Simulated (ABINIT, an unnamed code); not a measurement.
# Excitons of Cs2H6Pt (Fm-3m): kernels and approximations, part 3 of 3

Aim: the absorption spectrum of Cs2H6Pt (Fm-3m) with electron-hole interaction, and what each part of the kernel does.

ABINIT 10.8.3 and the unnamed code; LDA and many-body steps on it, plane waves. Known limits of the many-body steps: not at the basis limit; no spin polarisation; d states lean on the start; no spin-orbit coupling; coarse k mesh; bindings not settled in the k mesh.

So far. Step 9 (Dielectric constant by perturbation theory): The field response gives a mean ε∞ of 2.84, which the model screening below takes as its input. Step 11 (Empty states on the mesh, 4×4×4 mesh, 42 bands): On this mesh the gap is 3.640 eV.

## Step 12: Denser, shifted k mesh (4×4×4)

This step: Bethe-Salpeter equation on LDA with a scissors shift, plane waves, norm-conserving pseudopotentials.

File run.abi:

```
acell 3*1.0 Angstrom
rprim 
  0.000000000000 4.486174700000 4.486174700000
  4.486174700000 0.000000000000 4.486174700000
  4.486174700000 4.486174700000 0.000000000000
ntypat 3
znucl 55 1 78
natom 9
typat 1 1 2 2 2 2 2 2 3
xred 
  0.750000000000 0.750000000000 0.750000000000
  0.250000000000 0.250000000000 0.250000000000
  0.816861770000 0.816861770000 0.183138230000
  0.183138230000 0.816861770000 0.183138230000
  0.816861770000 0.183138230000 0.183138230000
  0.183138230000 0.183138230000 0.816861770000
  0.816861770000 0.183138230000 0.816861770000
  0.183138230000 0.816861770000 0.816861770000
  0.000000000000 0.000000000000 0.000000000000
pp_dirpath "pseudos"
pseudos "Cs.upf, H.upf, Pt.upf"
ecut 34
ngkpt 4 4 4
nshiftk 1
shiftk 0.11 0.21 0.31
kptopt 3
chksymbreak 0
istwfk *1
occopt 1
irdwfk 1
optdriver 99
bs_calctype 1
mbpt_sciss 2.058 eV
bs_loband 13
nband 33
bs_exchange_term 1
bs_coulomb_term 21
bs_coupling 0
bs_algorithm 2
bs_freq_mesh 0 12 0.1 eV
zcut 0.15 eV
ecuteps 3
ecutwfn 17
inclvkb 2
mdf_epsinf 2.84
irdden 1
bs_haydock_niter 300
bs_haydock_tol -0.02 0
indata_prefix "in"
outdata_prefix "out"
tmpdata_prefix "tmp"
```

Launch:

```sh
OMP_NUM_THREADS=1 mpirun -n 4 abinit run.abi > log
```

Numbers of over 12 decimals in the logs are rounded to 6 here.

What it wrote:

```text
.Version 10.8.3 of ABINIT. v10.8.2 released Aug 2026.

 Symmetries : space group Fm -3 m (#225); Bravais cF (face-center cubic)
[... echo of the input left out ...]
== DATASET  1 ==================================================================
-   mpi_nproc: 4, omp_nthreads: 1 (-1 if OMP is not activated)

--- !DatasetInfo
iteration_state: {dtset: 1, }
dimensions: {natom: 9, nkpt: 64, mband: 33, nsppol: 1, nspinor: 1, nspden: 1, mpw: 4096, }
cutoff_energies: {ecut:  17.0, pawecutdg:  -1.0, }
[...]
0.1000   2.6203   0.0015   2.2044   0.0006   2.3687   0.0009
   0.2000   2.6218   0.0030   2.2050   0.0011   2.3696   0.0018
[...]
0.8000   2.6526   0.0127   2.2165   0.0047   2.3876   0.0073
   0.9000   2.6616   0.0145   2.2198   0.0053   2.3928   0.0083

== END DATASET(S) ==============================================================
================================================================================

 -outvars: echo values of variables after computation  --------
           etotal      0.0000000000E+00
            nband          33
             nkpt          64
          spgroup         225
 [... the other variables as echoed above ...]

 Calculation completed.
```

This step gave:

- direct gap of the transition levels: 5.698 eV
- transitions in the window: 6912
- Coulomb term of one mesh cell: 0.6371 eV

## Step 13: The runs together

```
                                   run   mesh  transitions  broadening (eV)  direct gap (eV)  lowest state (eV)  binding (eV)  mesh cell's term (eV)  tallest peak (eV)  height
                              excitons  2×2×2          720             0.15            5.678              4.462         1.216                  1.308               6.10    4.43
            triplet (no exchange term)  2×2×2          192             0.15            5.678              4.314         1.364                  1.308                  -       -
                   beyond Tamm-Dancoff  2×2×2          192             0.15            5.678              4.470         1.208                  1.308               7.50    4.31
RPA with local fields (no direct term)  2×2×2          720             0.15            5.678                  -             -                      -               8.30    2.29
                       model screening  2×2×2          720             0.15            5.678                  -             -                  1.274               6.50    4.73
        denser, shifted k mesh (4×4×4)  4×4×4         6912             0.15            5.698                  -             -                  0.637               6.70    4.53
```

## Step 14: Outcome

```yaml
excitons: lowest state 4.462 eV (not settled in the k mesh)
triplet_no_exchange_term: lowest state 4.314 eV (not settled in the k mesh)
beyond_tamm_dancoff: lowest state 4.470 eV (not settled in the k mesh)
rpa_with_local_fields_no_direct_term: tallest peak 8.3 eV
model_screening: tallest peak 6.5 eV
denser_shifted_k_mesh_4x4x4: tallest peak 6.7 eV
```

In words: On the 2×2×2 mesh the lowest exciton lies at 4.462 eV, 1.216 eV below the direct gap; one cell of the mesh carries a screened Coulomb term of 1.31 eV, so this binding is not shown settled. That state is dark or weak; the first strong one lies at 4.524 eV. Bindings below are those of the lowest state. Triplet (no exchange term), against «excitons (2×2×2)»: the lowest state moves by −0.148 eV (keys changed: bs_loband, nband, bs_exchange_term and bs_freq_mesh). Triplets are dark. Beyond Tamm-Dancoff, against «excitons (2×2×2)»: the lowest state moves by +0.008 eV (keys changed: bs_loband, nband, bs_coupling and bs_freq_mesh). RPA with local fields (no direct term), against «excitons (2×2×2)»: the tallest peak goes from 6.10 eV to 8.30 eV (keys changed: bs_coulomb_term, bs_algorithm, bs_haydock_niter and bs_haydock_tol). Model screening, against «excitons (2×2×2)»: the tallest peak goes from 6.10 eV to 6.50 eV (keys changed: bs_coulomb_term, bs_algorithm, irdscr, mdf_epsinf, irdden, bs_haydock_niter and bs_haydock_tol). Denser, shifted k mesh (4×4×4), against «model screening (2×2×2)»: the tallest peak goes from 6.50 eV to 6.70 eV (keys changed: ngkpt, shiftk, kptopt, nband, ecuteps and the band window). For «beyond Tamm-Dancoff» the program prints the energy to 0.01 eV alone, so further digits and smaller shifts mean nothing. A rigid shift treats all transitions alike. In the G0W0 table the openings from the upper filled bands to the empty bands at the same k run from +1.99 to +2.50 eV (median +2.28), where the shift is +2.06 eV, so peaks stand off by such differences. Lines within a few meV of each other can be one level split by numerical noise, or distinct levels. Screening is static and electronic alone, and only transitions inside the band window count. The 2×2×2 mesh is coarse for this cell, which bears on the long-range parts of exchange and screening. The runs have no spin polarisation. For a closed low-spin shell that is the natural state; where a d or f shell is open it is a constraint, and the gap is then not the crystal's own. With d states at the gap, one-shot GW leans hard on its start. The many-body steps are scalar-relativistic: spin-orbit coupling is not in them.

[Paths, hosts, dates, memory and timing lines, banners, echoed tables and standing remarks are left out of the program output.]

[Logs are printed without paths, hosts, clocks, repeated set-up lines and the standing remarks that a program may print on its own settings, such as how far it seeks lower states.]

[Runs of the session that timed out or met a known fault of the program may be left out.]

[Hosts, paths, dates, database ids (printed as entryN), source tags and the programs' standing remarks are cut or masked in the printed files.]

[G0W0 gaps are taken among the corrected bands and points alone; a level outside them can change the order at an edge.]

[Where the unnamed code stands beside ABINIT at settings called matched, ABINIT's density can come from a denser mesh and the files from another edition; pairs whose starting gaps differed by over 0.03 eV were left out, so agreement reads better than it is.]
